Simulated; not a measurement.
**Bi (R-3m, 2 atoms in the cell): zone-centre modes under pressure**

Aim: how do the optical modes of Bi (R-3m, 2 atoms in the cell) move with volume?

Main program and level: unnamed code; DFT PBEsol, scalar-relativistic, plane waves, PAW; PAW set soft_1.

**Measured values to reproduce.**

For Bi, rhombohedral (A7) (bulk bismuth, earlier work), “Exceptional electronic transport and quantum oscillations in thin bismuth crystals grown inside van der Waals materials” (2022, arxiv:2211.07681) quotes earlier work: Raman mode (Eg) 71 cm⁻¹ [rounded literature value for bulk bismuth]; Raman mode (A1g) 98 cm⁻¹ [rounded literature value for bulk bismuth].

Most raw output is cut from this account.

The database entry behind the starting cell lists a temperature near 78 K, so it need not match the best structure at ambient conditions.

## 1. Set-up

Symmetry: R-3m, No. 166, trigonal system. The conventional cell has a = 4.535 Å, b = 4.535 Å, c = 11.814 Å, α = 90.00°, β = 90.00°, γ = 120.00°. Bi has 3 Bi at 3.06 Å nearest.

As a file:

```cif
data_structure
_symmetry_space_group_name_H-M 'P 1'
_symmetry_Int_Tables_number 1
_cell_length_a 4.7290
_cell_length_b 4.7290
_cell_length_c 4.7290
_cell_angle_alpha 57.304
_cell_angle_beta 57.304
_cell_angle_gamma 57.304
_cell_volume 70.14
loop_
_atom_site_label
_atom_site_type_symbol
_atom_site_fract_x
_atom_site_fract_y
_atom_site_fract_z
_atom_site_occupancy
Bi1 Bi 0.23400 0.23400 0.23400 1
Bi2 Bi 0.76600 0.76600 0.76600 1
```

## 2. Relaxation

Harmonic phonons are second derivatives at a point where the forces vanish, and they are wanted at zero stress, so atoms and cell are relaxed first.

The input, input.yaml:

```yaml
crystal:
  lattice:
    - [2.2675, 1.3091417354, 3.938]
    - [-2.2675, 1.3091417354, 3.938]
    - [0.0, -2.6182834708, 3.938]
  atoms:
    - { symbol: Bi, position: [0.234, 0.234, 0.234] }
    - { symbol: Bi, position: [0.766, 0.766, 0.766] }
kpoints:
  mp_grid: { grid: [12, 12, 12] }
hamiltonian:
  xc: pbesol
  pseudopotentials: { kind: paw, paw: { folder: soft_1 }, xc_functional: pbe }
scf:
  occupations: { method: gaussian, width: 0.1 }
output:
  forces: true
  stress: true
  eigenvalues: true
  write_density: true
  write_potential: true
  elf: true
  volumetric_format: npy
relax:
  adjacent_minimum: "off"
  f_tol: 0.005
  max_steps: 80
  cell: { stress_tol: 0.05 }
```

Launch:

```console
$ dft run input.yaml --threads 4 --pin off --max-ram 10240MiB --backend cpu --events-out ev --progress --plain --runs-dir out
```

It took 65 s on 4 threads of Intel Xeon at 2.50GHz (Skylake/Cascade Lake), shared host; peak memory 0.55 GiB.

The steps of the relaxation:

```tsv
step	energy less that of the first step (eV)	largest force component (eV/Å)	pressure (GPa)	volume (Å³)
1	0.0000	0.1576	-0.22	70.14
2	-0.0042	0.0404	-0.25	69.39
3	-0.0053	0.0106	0.05	68.99
4	-0.0057	0.0146	0.02	68.94
5	-0.0058	0.0016	0.00	68.89
6*	-0.0057	0.0016	0.00	68.89
```

Relaxation steps marked * repeat the geometry before them on a plane-wave basis chosen anew for their cell, so energy and pressure can jump there.

The run keeps the 12 symmetry operations that it works with, so distortions that break them were not tested.

```tsv
conventional cell, symmetrised	before	after	change
a (Å)	4.535	4.525	-0.2 %
b (Å)	4.535	4.525	-0.2 %
c (Å)	11.814	11.654	-1.4 %
volume (Å³/atom)	35.07	34.44	-1.8 %
```

The atoms that moved most (Å, as changes of fractional coordinates times the final cell):

```tsv
atom	dx	dy	dz	length
Bi1	0.000	0.000	0.032	0.032
Bi2	0.000	0.000	-0.032	0.032
```

Final coordinates:

```xyz
2
Lattice="2.2625 1.3063 3.8847 -2.2625 1.3063 3.8847 0.0000 -2.6125 3.8847" Properties=species:S:1:pos:R:3 pbc="T T T"
Bi    0.0000    0.0000    2.7587
Bi    0.0000    0.0000    8.8953
```

This step gave:

- pressure: -0.001168 GPa
- volume per atom: 34.44 Å³
- gap on the k-mesh: 0 eV

ELF in the ac plane of the conventional cell at fractional y = 0.000, with atoms of Bi within 0.2 Å of it. It is the smooth field of the valence electrons, not physical close to the nuclei.

Ten even steps from '0' (0.03) to '9' (0.48), each cell a mean:
```
00023566542100
22345778764322
66667778776666
77888777778877
45788654578864
22788522368842
45897311258974
89975333336899
87644567643578
22235788864222
00136889875200
00146899985200
00146899975200
00136888874210
44334788763334
99754455444689
78985322247998
34897411268963
23788533478852
56888765678876
77777777778777
55556788776555
11235677764211
00013455542100
```
Columns run along a (4.5 Å), rows up along c (11.7 Å), edges of the conventional cell, whose origin can differ from the input's. Atoms in or near the plane, at fractional coordinates: Bi at (0.00, 0.24), Bi at (0.00, 0.76).

Valence density in the ac plane of the conventional cell at fractional y = 0.000, with atoms of Bi within 0.2 Å of it. It is the smooth field of the valence electrons, not physical close to the nuclei.

Ten steps, logarithmic in the rise over the least value, from '_' (0.0 e/Å³) to '@' (7.9 e/Å³), each cell a mean:
```
________....::::....________
______....::::::::....______
::::......::::::::::......::
++==--::::::::::::::::--==++
%%%%**--::........::--==##%%
@@@@##==::..____....--++%%@@
%%%%**--::..______..::==##%%
++==--::....____......--==++
::::......................::
______....::::::::....______
______....::::--::::..______
______....::----::::..______
______....::----::::..______
______....::::--::::..______
............::::::..........
--::::..................::--
##**==::....______..::--++**
@@%%**==::..______..--++##@@
@@@@##==::........::--++%%@@
%%##++--::........::::==**##
==--::::::::::::::::::::----
..........::::::::::........
________....::::::....______
________......::....________
```
Columns run along a (4.5 Å), rows up along c (11.7 Å), edges of the conventional cell, whose origin can differ from the input's. Atoms in or near the plane, at fractional coordinates: Bi at (0.00, 0.24), Bi at (0.00, 0.76).

Electrostatic potential energy in the ac plane of the conventional cell at fractional y = 0.000, with atoms of Bi within 0.2 Å of it. With pseudopotentials it is smooth inside the atoms' cores, unlike the true potential.

Values in eV, 24 rows by 14 columns, each cell a mean:
```
 14  14  13  13  12  11  10  10  10  11  12  13  14  14
 13  13  13  12  11  10   8   8   9  10  12  13  13  13
  9  10  11  11  11   9   8   7   8  10  11  11  10   9
-12  -7   3   8  10  10  10  10  10  11  10   6  -2 -10
-41 -36 -19   1   9  11  12  12  12  11   6  -8 -29 -40
-44 -44 -31  -5   8  12  13  13  12  10   4 -18 -40 -44
-41 -36 -20   1   9  12  13  13  13  11   7  -8 -30 -40
-12  -7   3   9  11  12  12  12  12  12  10   6  -2 -10
  9  10  11  12  12  11  11  10  11  12  12  11  10   9
 13  13  13  12  11  10   8   8   9  10  12  13  13  13
 14  14  13  12  11   9   7   7   8  10  12  13  13  14
 14  14  13  12  11  10   8   8   9  10  12  13  13  14
 14  14  13  12  11   9   8   8   9  10  12  13  13  14
 14  13  13  12  11   9   7   7   8  10  12  13  13  13
 12  12  12  12  11  10   9   9   9  11  12  12  12  12
  5   7   9  11  12  12  11  11  12  12  12  10   8   6
-25 -18  -4   7  11  12  13  13  13  12   9   2 -11 -23
-44 -41 -26  -2   9  12  13  13  13  11   5 -14 -36 -43
-44 -43 -30  -4   8  12  13  13  12  10   4 -17 -39 -44
-35 -28 -11   4  10  11  11  11  11  11   8  -2 -21 -32
 -2   2   7  10  11  10   9   9   9  10  10   9   5   0
 11  11  12  12  11   9   7   7   8  10  11  12  12  11
 13  13  13  13  11  10   9   8   9  11  12  13  13  13
 14  14  13  13  12  11  11  10  11  12  13  13  14  14
```
Columns run along a (4.5 Å; values clipped at the 3rd and 97th percentile), rows up along c (11.7 Å), edges of the conventional cell, whose origin can differ from the input's. Atoms in or near the plane, at fractional coordinates: Bi at (0.00, 0.24), Bi at (0.00, 0.76).

In this step the volume went from 35.07 to 34.44 Å³/atom.

## 3. Tight relaxation

Phonons need small forces and stress, so the relaxation is finished with tight tolerances on 12×12×12 k points.

input.yaml, the sections that differ from step 2:

```yaml
crystal:
  lattice:
    - [2.2625247009, 1.3062692451, 3.8846576756]
    - [-2.2625247009, 1.3062692451, 3.8846576756]
    - [0.0, -2.6125384902, 3.8846576756]
  atoms:
    - { symbol: Bi, position: [0.2367178723, 0.2367178723, 0.2367178723] }
    - { symbol: Bi, position: [0.7632821277, 0.7632821277, 0.7632821277] }
scf:
  occupations: { method: methfessel_paxton, width: 0.2 }
output:
  forces: true
  stress: true
  eigenvalues: true
relax:
  adjacent_minimum: "off"
  f_tol: 0.001
  max_steps: 60
  cell: { stress_tol: 0.01 }
# kpoints, hamiltonian: as in step 2
```

Run time: 44 s. Hardware: 4 threads; peak memory 0.55 GiB; 99 s of CPU time.

Little changed from the start: no atom moved by 0.005 Å and no cell edge by 0.1 %.

Numbers from this step:

- pressure: 3.54e-4 GPa

The largest force component left is 0.0097 meV/Å and the pressure is 0.000 GPa, within the tolerances set. The cell now holds 34.44 Å³/atom.

## 4. Modes at rest

Phonons follow from the second derivative of the energy, found here by linear response.

The modes at rest are the reference of the series.

input.yaml, the sections that differ from step 3:

```yaml
crystal:
  lattice:
    - [2.2627717437, 1.3064118753, 3.8839034321]
    - [-2.2627717437, 1.3064118753, 3.8839034321]
    - [0.0, -2.6128237507, 3.8839034321]
  atoms:
    - { symbol: Bi, position: [0.2366794568, 0.2366794568, 0.2366794568] }
    - { symbol: Bi, position: [0.7633205432, 0.7633205432, 0.7633205432] }
output:
  eigenvalues: true
phonons:
  method: dfpt
# kpoints, hamiltonian, scf: as in step 3
# relax: removed
```

Wall time 2.1 min (4 threads); peak memory 1.8 GiB.

This step gave:

```yaml
sum_rule_residual_before_enforcement: 2.06e-5 eV/Å²
point_group: -3m
highest_optical_mode_at_the_zone_centre_no_lo_to_term: 99.19 cm⁻¹
lowest_optical_zone_centre_mode: 65.25 cm⁻¹
```

Patterns of degenerate modes are one choice out of their space. Modes at Γ:

```tsv
mode	frequency (cm⁻¹)	symmetry
1	0.0	acoustic
2	0.0	acoustic
3	0.0	acoustic
4	65.2	Eg
5	65.2	Eg
6	99.2	A1g
```

Displacements in mode 5 (65.2 cm⁻¹), the largest set to 1:
```
Bi1  0.00  1.00  0.00
Bi2  0.00 -1.00  0.00
```

Displacements in mode 6 (99.2 cm⁻¹), the largest set to 1:
```
Bi1  0.00  0.00 -1.00
Bi2  0.00  0.00  1.00
```

Before it was imposed, the acoustic sum rule was missed by 2.1e-5 eV/Å². Small misses are needed for a sound result but don't prove that mesh and cutoff are converged. The lowest optical mode is real, 65.2 cm⁻¹.

## 5. A member of the series: 1.06 times the volume at rest

The cell is set to 1.06 times the volume at rest, and shape and atoms relax at that volume.

input.yaml, the sections that differ from step 4:

```yaml
crystal:
  lattice:
    - [2.2930250917, 1.323878654, 4.0090194943]
    - [-2.2930250917, 1.323878654, 4.0090194943]
    - [0.0, -2.647757308, 4.0090194943]
  atoms:
    - { symbol: Bi, position: [0.2345552383, 0.2345552383, 0.2345552383] }
    - { symbol: Bi, position: [0.7654447617, 0.7654447617, 0.7654447617] }
output:
  forces: true
  stress: true
  eigenvalues: true
relax:
  adjacent_minimum: "off"
  f_tol: 0.001
  max_steps: 60
  cell: { stress_tol: 0.01, fix: [volume] }
# kpoints, hamiltonian, scf: as in step 4
# phonons: removed
```

Wall time 53 s (4 threads); peak memory 0.56 GiB; 2.5 min of CPU time.

Relaxation path:

```tsv
step	energy less that of the first step (eV)	largest force component (eV/Å)	pressure (GPa)	volume (Å³)
1	0.0000	0.0800	-2.08	73.02
2	-0.0009	0.0178	-1.83	73.02
3	-0.0012	0.0020	-1.83	73.02
4	-0.0012	0.0168	-1.71	73.02
5	-0.0013	0.0006	-1.78	73.02
6*	-0.0013	0.0006	-1.78	73.02
```

Relaxation steps marked * repeat the geometry before them on a plane-wave basis chosen anew for their cell, so energy and pressure can jump there.

The run keeps the 12 symmetry operations that it works with, so distortions that break them were not tested.

```tsv
conventional cell, symmetrised	before	after	change
a (Å)	4.586	4.569	-0.4 %
b (Å)	4.586	4.569	-0.4 %
c (Å)	12.027	12.117	+0.8 %
volume (Å³/atom)	36.51	36.51	+0.0 %
```

The atoms that moved most (Å, as changes of fractional coordinates times the final cell):

```tsv
atom	dx	dy	dz	length
Bi1	0.000	0.000	-0.014	0.014
Bi2	0.000	0.000	0.014	0.014
```

Final coordinates:

```
Bi
1.0
     2.28446    1.31893    4.03915
    -2.28446    1.31893    4.03915
     0.00000   -2.63786    4.03915
Bi
2
Cartesian
  0.0000 0.0000 2.8287
  0.0000 0.0000 9.2888
```

This step gave:

* pressure: -1.776 GPa
* volume per atom: 36.51 Å³

The largest force component left is 0.59 meV/Å, at a pressure of -1.78 GPa.

## 6. Modes of this member: 1.06 times the volume at rest

The zone-centre modes follow for 1.06 times the volume at rest.

input.yaml, the sections that differ from step 5:

```yaml
crystal:
  lattice:
    - [2.284456716, 1.3189317, 4.0391493761]
    - [-2.284456716, 1.3189317, 4.0391493761]
    - [0.0, -2.6378633999, 4.0391493761]
  atoms:
    - { symbol: Bi, position: [0.2334373849, 0.2334373849, 0.2334373849] }
    - { symbol: Bi, position: [0.7665626151, 0.7665626151, 0.7665626151] }
output:
  eigenvalues: true
phonons:
  method: dfpt
# kpoints, hamiltonian, scf: as in step 5
# relax: removed
```

The job ended after 2.3 min (4 threads; peak memory 1.9 GiB).

This step gave:

```yaml
sum_rule_residual_before_enforcement: 1.37e-5 eV/Å²
highest_optical_mode_at_the_zone_centre_no_lo_to_term: 101.3 cm⁻¹
lowest_optical_zone_centre_mode: 71.9 cm⁻¹
```

Patterns of degenerate modes are one choice out of their space. Modes at Γ:

```tsv
mode	frequency (cm⁻¹)	symmetry
1	0.0	acoustic
2	0.0	acoustic
3	0.0	acoustic
4	71.9	Eg
5	71.9	Eg
6	101.3	A1g
```

The lowest optical mode is real, 71.9 cm⁻¹, and the highest lies at 101.3 cm⁻¹.

For the highest optical mode at the zone centre (no LO-TO term), step 4 gave 99.2 cm⁻¹; this run, with volume ratio 1.06, gives 101 cm⁻¹ (+2 %).

## 7. A member of the series: 0.9 times the volume at rest

The cell is set to 0.9 times the volume at rest, and shape and atoms relax at that volume.

input.yaml, the sections that differ from step 6:

```yaml
crystal:
  lattice:
    - [2.2043012066, 1.272653895, 3.6834141288]
    - [-2.2043012066, 1.272653895, 3.6834141288]
    - [0.0, -2.54530779, 3.6834141288]
  atoms:
    - { symbol: Bi, position: [0.240649532, 0.240649532, 0.240649532] }
    - { symbol: Bi, position: [0.759350468, 0.759350468, 0.759350468] }
output:
  forces: true
  stress: true
  eigenvalues: true
relax:
  adjacent_minimum: "off"
  f_tol: 0.001
  max_steps: 60
  cell: { stress_tol: 0.01, fix: [volume] }
# kpoints, hamiltonian, scf: as in step 6
# phonons: removed
```

Elapsed: 42 s, on 4 threads; peak memory 0.52 GiB.

Relaxation path:

```tsv
step	energy less that of the first step (eV)	largest force component (eV/Å)	pressure (GPa)	volume (Å³)
1	0.0000	0.0715	5.78	62.00
2	-0.0007	0.0085	5.58	62.00
3	-0.0008	0.0011	5.59	62.00
4	-0.0008	0.0006	5.59	62.00
5*	-0.0008	0.0006	5.59	62.00
```

Relaxation steps marked * repeat the geometry before them on a plane-wave basis chosen anew for their cell, so energy and pressure can jump there.

Forces are held to the 12 operations that the run works with; a distortion that breaks them can't arise in this run.

```tsv
conventional cell, symmetrised	before	after	change
a (Å)	4.409	4.415	+0.2 %
b (Å)	4.409	4.415	+0.2 %
c (Å)	11.050	11.016	-0.3 %
volume (Å³/atom)	31.00	31.00	-0.0 %
```

The atoms that moved most (Å, as changes of fractional coordinates times the final cell):

```tsv
atom	dx	dy	dz	length
Bi1	0.000	0.000	0.011	0.011
Bi2	0.000	0.000	-0.011	0.011
```

The relaxed structure:

```xyz
2
Lattice="2.2077 1.2746 3.6720 -2.2077 1.2746 3.6720 0.0000 -2.5493 3.6720" Properties=species:S:1:pos:R:3 pbc="T T T"
Bi    0.0000    0.0000    2.6619
Bi    0.0000    0.0000    8.3542
```

Numbers from this step:

- pressure: 5.591 GPa
- volume per atom: 31.00 Å³

The largest force component left is 0.56 meV/Å, at a pressure of 5.59 GPa.

## 8. Modes of this member: 0.9 times the volume at rest

The zone-centre modes follow for 0.9 times the volume at rest.

input.yaml, the sections that differ from step 7:

```yaml
crystal:
  lattice:
    - [2.2077186109, 1.2746269343, 3.6720195853]
    - [-2.2077186109, 1.2746269343, 3.6720195853]
    - [0.0, -2.5492538686, 3.6720195853]
  atoms:
    - { symbol: Bi, position: [0.2416364331, 0.2416364331, 0.2416364331] }
    - { symbol: Bi, position: [0.7583635669, 0.7583635669, 0.7583635669] }
output:
  eigenvalues: true
phonons:
  method: dfpt
# kpoints, hamiltonian, scf: as in step 7
# relax: removed
```

Run time: 2 min. Hardware: 4 threads; peak memory 1.7 GiB.

This step gave:

```
sum-rule residual before enforcement                    : 3.75e-5 eV/Å²
highest optical mode at the zone centre (no LO-TO term) : 90.27 cm⁻¹
lowest optical zone-centre mode                         : 50.72 cm⁻¹
```

Patterns of degenerate modes are one choice out of their space. Modes at Γ:

```tsv
mode	frequency (cm⁻¹)	symmetry
1	0.0	acoustic
2	0.0	acoustic
3	0.0	acoustic
4	50.7	Eg
5	50.7	Eg
6	90.3	A1g
```

Displacements in mode 5 (50.7 cm⁻¹), the largest set to 1:
```
Bi1  0.00 -1.00  0.00
Bi2  0.00  1.00  0.00
```

Displacements in mode 6 (90.3 cm⁻¹), the largest set to 1:
```
Bi1  0.00  0.00  1.00
Bi2  0.00  0.00 -1.00
```

The lowest optical mode is real, 50.7 cm⁻¹, and the highest lies at 90.3 cm⁻¹.

Between step 4 and this run (volume ratio 0.9) the value for the highest optical mode at the zone centre (no LO-TO term) moves from 99.2 cm⁻¹ to 90.3 cm⁻¹ (-9 %).

## 9. The series together

The members are set side by side, also those not shown above.

Each row is one cell with its response, relaxed at fixed volume as far as symmetry leaves anything free; energies are extrapolated to zero smearing, and E0 is that at rest; shape and atoms are relaxed in each cell where symmetry leaves them free; all runs use 12×12×12 k points and Methfessel-Paxton smearing of 0.2 eV. State of the crystal along the series:

```tsv
volume ratio	V (Å³/atom)	pressure (GPa)	E - E0 (meV/atom)	first cell vector (Å)	third cell vector (Å)
0.9	31	5.591	53.18	4.47	4.47
0.92	31.69	4.151	32.29	4.51	4.51
0.94	32.38	2.888	17.22	4.552	4.552
0.96	33.07	1.784	7.249	4.594	4.594
0.98	33.76	0.8252	1.71	4.637	4.637
0.99	34.1	0.3965	0.4121	4.659	4.659
1	34.44	3.54e-4	0	4.681	4.681
1.02	35.13	-0.7018	1.562	4.727	4.727
1.04	35.82	-1.293	5.893	4.774	4.774
1.06	36.51	-1.776	12.54	4.824	4.824
```

Each mode is tracked from rest by its pattern, and modes that stay within 0.3 cm⁻¹ of each other stand once; shape and atoms are relaxed in each cell where symmetry leaves them free; all runs use 12×12×12 k points and Methfessel-Paxton smearing of 0.2 eV. Optical modes along the series:

```tsv
V (Å³/atom)	mode 4 Eg (cm⁻¹)	mode 6 A1g (cm⁻¹)
31	50.72	90.27
31.69	55.66	93.9
32.38	59.31	96.36
33.07	61.79	97.89
33.76	63.6	98.7
34.1	64.41	98.96
34.44	65.25	99.19
35.13	67.07	99.72
35.82	69.2	100.4
36.51	71.9	101.3
```

From cubic fits (parabolas where under five rows exist) of ln ω and P against ln V through the rows within about 4 % of rest: γ = −d ln ω / d ln V and dω/dP = γ ω / B. Slopes at rest:

```tsv
mode	fitted frequency at rest (cm⁻¹)	Grüneisen parameter γ	dω/dP (cm⁻¹/GPa)
mode 4 Eg	65.3	-1.3	-2.23
mode 6 A1g	99.2	-0.24	-0.62
```

## 10. Summary of results

```json
{
 "members": "10",
 "highest optical mode at the zone centre (no LO-TO term), at rest": "99.19 cm⁻¹",
 "bulk modulus at rest": "38.1 GPa",
 "mode 4 Eg, γ": "-1.30",
 "mode 6 A1g, γ": "-0.24"
}
```

In words: The series spans -1.8 to 5.6 GPa, and the slope at rest gives a bulk modulus of 38 GPa. Among the modes in the table of slopes γ runs from -1.30 (mode 4 Eg) to -0.24 (mode 6 A1g). A negative γ means that the mode softens under pressure. One k mesh and one cutoff serve the ground states and modes of all volumes. These are harmonic frequencies at zero temperature: anharmonic shifts, linewidths and thermal expansion are left out. Spin-orbit coupling is left out, which can matter for the heavy elements here. With no gap, or one that is small against the smearing, the frequencies hang on the k mesh and the smearing, most of all near Kohn anomalies. The PAW files were made for PBE; the program adapts parts of them to the functional of the run, but their partial waves stay those of PBE, an approximation that was not tested in this session. Only the zone centre was solved, so an instability at another wavevector cannot show here.

Computed beside measured:

| quantity | measured | PBEsol, PAW; PAW set soft_1 |
| --- | --- | --- |
| Raman mode, Eg (cm⁻¹) | 71 | 65 (-8.1 %) |
| Raman mode, A1g (cm⁻¹) | 98 | 99 (+1.2 %) |

Measured values from arxiv:2211.07681 (2022).

**Verdict.** The Raman mode is off by -8.1 %: a clear miss. The Raman mode is off by +1.2 %: good agreement. The grades are ours: good and fair within 3 and 7 % for the Raman mode. For Raman mode the calculation has a static lattice, without zero-point motion or thermal expansion.

[Logs are printed without paths, hosts, clocks, repeated set-up lines and the standing remarks that a program may print on its own settings, such as how far it seeks lower states.]

[Hosts, paths, dates, database ids (printed as entryN), source tags and the programs' standing remarks are cut or masked in the printed files.]
